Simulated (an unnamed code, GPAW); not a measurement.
## Energy-loss spectra of MoI2O2 (model structure) at finite momentum

What would EELS show for MoI2O2 (model structure) at finite q? The structure is a model built here, which may or may not match a known phase. The cell is first relaxed with the unnamed code.

Calculated with GPAW 26.7.0; DFT, PBE, plane-wave PAW (GPAW data sets), scalar-relativistic, RPA, finite momentum transfer.

### 1. Starting point

The cell holds 5 atoms: 2 I, 1 Mo and 2 O. Its edges and angles: a = 3.701 Å, b = 3.856 Å, c = 34.355 Å, α = 90.0°, β = 90.0°, γ = 90.0°. All W replaced by Mo in a single layer of WI2O2. Vacuum lies along c. The height across the vacuum is the one that the program set for its solve, not the one typed.

### 2. Relaxation

The structure was built or cut out here, so it is relaxed before any spectrum is computed.

This step: DFT, PBE, plane-wave PAW, default files, scalar-relativistic, relaxation (unnamed code).

Contents of input.yaml:

```yaml
crystal:
  lattice:
    - [3.70121734, 0.0, 0.0]
    - [0.0, 3.85574741, 0.0]
    - [0.0, 0.0, 21.34500075]
  atoms:
    - { symbol: I, position: [0.0, 0.0, 0.62362897] }
    - { symbol: I, position: [0.0, 0.0, 0.37637103] }
    - { symbol: Mo, position: [0.0, 0.0, 0.5] }
    - { symbol: O, position: [0.5, 0.0, 0.5] }
    - { symbol: O, position: [0.0, 0.5, 0.5] }
  periodic: [true, true, false]
kpoints:
  mp_grid: { grid: [6, 6, 1] }
scf:
  occupations: { method: fermi_dirac, width: 0.05 }
hamiltonian:
  xc: pbe
output:
  forces: true
  stress: true
relax:
  f_tol: 0.02
  max_steps: 50
  cell: {}
```

Command:

```sh
dft run input.yaml --threads 1 --pin off --max-ram 4096MiB --backend cpu --events-out ev --progress --plain --runs-dir out
```

Numbers of over 12 decimals in the logs are rounded to 6 here.

The program printed:

```text
[...]
cell:  # Å, volume = 496.4918 Å³
    - [3.801484, 0, 0]
    - [0, 3.801574, 0]
    - [0, 0, 34.355442]
  atoms:
    - { symbol: I, position: [-1.518865581512482e-18, 0, 0.390408] }
    - { symbol: I, position: [1.5188655815124823e-18, 0, 0.230891] }
    - { symbol: Mo, position: [0, 0, 0.310649] }
    - { symbol: O, position: [0.500000, 0, 0.310649] }
    - { symbol: O, position: [0, 0.500000, 0.310649] }
[key lines of the parts left out:]
SCF converged after 8 iterations
Free energy (F): -21117.400070 eV
Fermi energy:    -5.261124 eV
P = ½ c Tr σ = 0.0010 N/m
```

It took 1.8 min on 1 thread of Intel Xeon Platinum 8488C (Sapphire Rapids), shared host; peak memory 0.78 GiB.

With the open boundary the program solves in a cell lengthened to 34.4 Å along the normal; volumes below are of that cell.

The steps of the relaxation:

| step | energy less that of the first step (eV) | largest force component (eV/Å) | volume (Å³) |
| --- | --- | --- | --- |
| 1 | 0.0000 | 1.0153 | 490.29 |
| 2 | -0.1281 | 0.5154 | 496.25 |
| 3 | -0.1768 | 0.1563 | 495.94 |
| 4 | -0.1811 | 0.0002 | 497.38 |
| 5 | -0.1818 | 0.0010 | 496.22 |
| 6* | -0.1848 | 0.0010 | 496.22 |
| 7 | -0.1847 | 0.0000 | 496.49 |
| 8* | -0.1848 | 0.0000 | 496.49 |

Relaxation steps marked * repeat the geometry before them on a plane-wave basis chosen anew for their cell, so energy and pressure can jump there.

The run keeps the 8 symmetry operations that it works with, so distortions that break them were not tested.

| cell as run | before | after | change |
| --- | --- | --- | --- |
| a (Å) | 3.701 | 3.801 | +2.7 % |
| b (Å) | 3.856 | 3.802 | -1.4 % |

The atoms that moved most (Å, along periodic axes as changes of fractional coordinates times the final cell, across vacuum about the mean position):

| atom | dx | dy | dz | length |
| --- | --- | --- | --- | --- |
| I2 | 0.000 | 0.000 | -0.101 | 0.101 |
| I1 | 0.000 | 0.000 | 0.101 | 0.101 |

Final coordinates:

```
I Mo O
1.0
     3.80148    0.00000    0.00000
     0.00000    3.80157    0.00000
     0.00000    0.00000   34.35544
I Mo O
2 1 2
Cartesian
  0.0000 0.0000 13.4126
  0.0000 0.0000 7.9324
  0.0000 0.0000 10.6725
  1.9007 0.0000 10.6725
  0.0000 1.9008 10.6725
```

### 3. Ground state

First the ground state: is it a metal or has it a gap?

This step: DFT, PBE, plane-wave PAW (GPAW data sets), scalar-relativistic, ground state (GPAW 26.7.0).

The cell differs from the one that the last finished run ended in (c 34.355 → 21.345 Å).

Contents of gs.py:

```python
from ase import Atoms
from ase.dft.bandgap import bandgap
from gpaw import GPAW, PW, FermiDirac

atoms = Atoms(['I', 'I', 'Mo', 'O', 'O'],
              cell=[[3.801528766467, 0.000000000000, 0.000000000000],
                    [0.000000000000, 3.801528766467, 0.000000000000],
                    [0.000000000000, 0.000000000000, 21.345000750000]],
              scaled_positions=[[1.000000000000, 1.000000000000, 0.628373438000],
                                [0.000000000000, 0.000000000000, 0.371626562000],
                                [1.000000000000, 0.000000000000, 0.500000000000],
                                [0.500000000000, 0.000000000000, 0.500000000000],
                                [1.000000000000, 0.500000000000, 0.500000000000]],
              pbc=[True, True, False])
atoms.calc = GPAW(mode=PW(450), xc='PBE', kpts={'size': (6, 6, 1), 'gamma': True},
                  occupations=FermiDirac(0.05), maxiter=150, txt='gs.txt')
print('energy (eV)', atoms.get_potential_energy())
print('Fermi level (eV)', atoms.calc.get_fermi_level())
print('valence electrons', atoms.calc.get_number_of_electrons())
print('gap (eV)', bandgap(atoms.calc, output=None)[0])
print('direct gap (eV)', bandgap(atoms.calc, direct=True, output=None)[0])
atoms.calc.write('gs.gpw')
```

Command:

```sh
OMP_NUM_THREADS=1 python gs.py
```

The program printed:

```text
__  _  _
 | _ |_)|_||  |
 |__||  | ||/\| - 26.7.0

Versions:
  Python: 3.12.14
  ASE:    3.29.0
  Numpy:  2.5.5
  Scipy:  1.18.1
  Libxc:  7.0.0

Input parameters:
  mode=PW(ecut=450.000000),
  kpts=MonkhorstPack(size=(6, 6, 1), gamma=True),
  maxiter=150,
  occupations=Occupations(name='fermi-dirac', width=0.05, fixmagmom=False),
  xc=XC(name='PBE')

Diagonalizing LCAO Hamiltonian
Converting LCAO to pw mode
[...]
|          0 |       -64.465 |     2.000 |
|        ... |               |           |
|         13 |        -4.128 |     2.000 |
|         14 |        -4.128 |     2.000 |
[...]
|         26 |         3.204 |     0.000 |
|         27 |         3.862 |     0.000 |

No gap
No difference between direct/indirect transitions
vacuum-level: 3.645  # V

--- standard output ---
energy (eV) -28.488006
Fermi level (eV) -1.625803
valence electrons 40.0
gap (eV) 0.0
direct gap (eV) 0.0
[key lines of the parts left out:]
Converged in 12 steps
Free energy:     -28.496132
dipole moment: (25.142724, -25.142655, 0.000194)  # |e|*Ang
```

Numbers from this step:

```
energy       : -28.49 eV
Fermi energy : -1.626 eV
electrons    : 40
```

There are states at the Fermi level within the smearing, so the occupations stay smeared.

### 4. Bands for the response

The response needs many more empty bands than the density does.

This step: DFT, PBE, plane-wave PAW (GPAW data sets), scalar-relativistic, bands at fixed density (GPAW 26.7.0).

Contents of nscf.py:

```python
from ase.dft.bandgap import bandgap
from gpaw import GPAW, FermiDirac

calc = GPAW('gs.gpw').fixed_density(kpts={'size': (18, 18, 1), 'gamma': True}, nbands=80, convergence={'bands': 74},
                                    occupations=FermiDirac(0.05), txt='nscf.txt')
print('gap (eV)', bandgap(calc, output=None)[0])
print('direct gap (eV)', bandgap(calc, direct=True, output=None)[0])
print('top band over the Fermi level (eV)', min(calc.get_eigenvalues(kpt=k)[73] for k in range(len(calc.get_ibz_k_points()))) - calc.get_fermi_level())
calc.write('full.gpw', mode='all')
```

Command:

```sh
OMP_NUM_THREADS=1 python nscf.py
```

The program printed:

```text
Diagonalizing LCAO Hamiltonian
Converting LCAO to pw mode
convergence criteria:
- Maximum integral of absolute [eigenst]ate change: 4e-08 eV^2 / valence electron
maximum number of iterations: 150

SCF iterations
|iter     |      energy | eigst |  dens |
|iter:   1||             | +3.45 |       |
|iter:   2||             | +2.16 |       |
|iter:   3||             | +1.27 |       |
[...]
|iter:  18||             | -6.75 |       |
|iter:  19||             | -7.13 |       |
|iter:  20||             | -7.49c|       |
SCF steps: 20
  __  _  _
 | _ |_)|_||  |
 |__||  | ||/\| - 26.7.0

Versions:
  Python: 3.12.14
  ASE:    3.29.0
  Numpy:  2.5.5
  Scipy:  1.18.1
  Libxc:  7.0.0

Input parameters:
  mode=PW(ecut=450.000000),
  convergence={'bands': 74},
  gpts=array([ 20,  20, 105]),
  kpts=MonkhorstPack(size=(18, 18, 1), gamma=True),
  maxiter=150,
  nbands=80,
  occupations=Occupations(name='fermi-dirac', width=0.05, fixmagmom=False),
  parallel={},
  xc=XC(name='PBE')

--- standard output ---
gap (eV) 0.0
direct gap (eV) 0.0
top band over the Fermi level (eV) 18.697393
```

### 5. Loss at finite momentum

The inverse dielectric function at finite momentum is what electrons and inelastic X-rays measure.

This step: DFT, PBE, plane-wave PAW (GPAW data sets), scalar-relativistic, RPA, finite momentum transfer (GPAW 26.7.0).

Contents of eels.py:

```python
import numpy as np
from gpaw.response.df import DielectricFunction

df = DielectricFunction('full.gpw', frequencies={'type': 'nonlinear', 'domega0': 0.03, 'omega2': 8},
                        ecut=80,
                        eta=0.2,
                        nbands=74,
                        truncation='2D',
                        txt='df.txt')
for i, q_c in enumerate([[0.0555555556, 0.0000000000, 0.0000000000], [0.1666666667, 0.0000000000, 0.0000000000], [0.3333333333, 0.0000000000, 0.0000000000], [0.5000000000, 0.0000000000, 0.0000000000], [0.7777777778, 0.0000000000, 0.0000000000], [1.0000000000, 0.0000000000, 0.0000000000]]):
    df.get_eels_spectrum(xc='RPA', q_c=np.array(q_c), filename=f'eels_{i}.csv')
```

Command:

```sh
OMP_NUM_THREADS=1 python eels.py
```

The program printed:

```text
Using integrator: PointIntegrator
NonLinearFrequencyDescriptor(from 0.000 to 83.625 eV, 524 points)
Nonperiodic BCs:  [False False  True]
Using integrator: PointIntegrator
NonLinearFrequencyDescriptor(from 0.000 to 83.625 eV, 524 points)
Nonperiodic BCs:  [False False  True]
Using integrator: PointIntegrator

Calculating chi0 body with:
    Ground state adapter containing:
    Number of spins: 1
    Number of kpoints: 324
    Number of irreducible kpoints: 55
    Number of completely occupied states: 18
    Number of partially occupied states: 23

    Linear response parametrization:
    q_c: [0.0555555556, 0.0, 0.0]
    Number of frequency points: 524
    Planewave cutoff: 80.0
    Number of bands: 74
    Number of planewaves: 489
    Broadening (eta): 0.2

Integrating chi0 body.

Symmetries of q_c:
    Direct symmetries (Uq -> q): 4
    Indirect symmetries (TUq -> q): 0
In total 4 allowed symmetries.

180 groups of equivalent kpoints. 44.444444% reduction.

Integral kind: spectral function
```

Numbers from this step:

```
centre of weight of the strongest loss peak in the window : 2.774 eV
```

The loss function −Im 1/ε(q,E) has structure finer than the step of the table below, so its rows give means over 1 eV, whole bins alone (the curve runs from 0 to 18.6 eV). Peaks (eV: height): q = 0.09 Å⁻¹ 2.6: 1.29, 11.0: 1.00, 15.2: 0.783; q = 0.28 Å⁻¹ 3.1: 0.434, 11.5: 0.533, 16.4: 0.612; q = 0.55 Å⁻¹ 3.3: 0.212, 16.7: 0.435; q = 0.83 Å⁻¹ 3.3: 0.170, 6.3: 0.111, 17.3: 0.324.

The momentum lies along (1.00, 0.00, 0.00); shown as far as the bands summed reach, 19 eV; for a sheet the height is as the program scales it. Loss function −Im 1/ε(q,E) against energy loss; means over each step:

| energy loss (eV) | q = 0.09 Å⁻¹ | q = 0.28 Å⁻¹ | q = 0.55 Å⁻¹ | q = 0.83 Å⁻¹ |
| --- | --- | --- | --- | --- |
| 1 | 0.129 | 0.0249 | 0.0108 | 0.00500 |
| 2 | 0.551 | 0.0962 | 0.0334 | 0.0192 |
| 3 | 1.03 | 0.340 | 0.141 | 0.0886 |
| 4 | 0.610 | 0.272 | 0.149 | 0.0911 |
| 5 | 0.506 | 0.251 | 0.129 | 0.0662 |
| 6 | 0.450 | 0.187 | 0.131 | 0.0911 |
| 7 | 0.353 | 0.156 | 0.0811 | 0.0655 |
| 8 | 0.451 | 0.165 | 0.0789 | 0.0606 |
| 9 | 0.665 | 0.250 | 0.109 | 0.0762 |
| 10 | 0.875 | 0.342 | 0.151 | 0.106 |
| 11 | 0.947 | 0.472 | 0.205 | 0.119 |
| 12 | 0.733 | 0.517 | 0.260 | 0.138 |
| 13 | 0.582 | 0.446 | 0.288 | 0.165 |
| 14 | 0.632 | 0.459 | 0.315 | 0.204 |
| 15 | 0.714 | 0.490 | 0.350 | 0.249 |
| 16 | 0.700 | 0.588 | 0.406 | 0.280 |
| 17 | 0.611 | 0.561 | 0.426 | 0.319 |
| 18 | 0.537 | 0.528 | 0.417 | 0.305 |

### 6. Results

```yaml
centre_of_weight_of_the_strongest_loss_peak_in_the_window: 2.77 eV
```

**Reading.** At q = 0.09 Å⁻¹ the loss function has distinct maxima near 2.6 eV, 10.1 eV, 11.0 eV and 15.3 eV. Heights and fine structure depend on the k-mesh and the broadening typed. Spin-orbit coupling is left out although heavy atoms are present. The run has no spin polarisation; a magnetic or correlated state could open a gap and remove the low-energy features. The window ends at 19 eV, and stronger loss can lie above it. 

[Machine, clock and banner lines and Python warnings are left out of the logs.]

[Logs are printed without paths, hosts, clocks, repeated set-up lines and the standing remarks that a program may print on its own settings, such as how far it seeks lower states.]

[Hosts, paths, dates, database ids (printed as entryN), source tags and the programs' standing remarks are cut or masked in the printed files.]
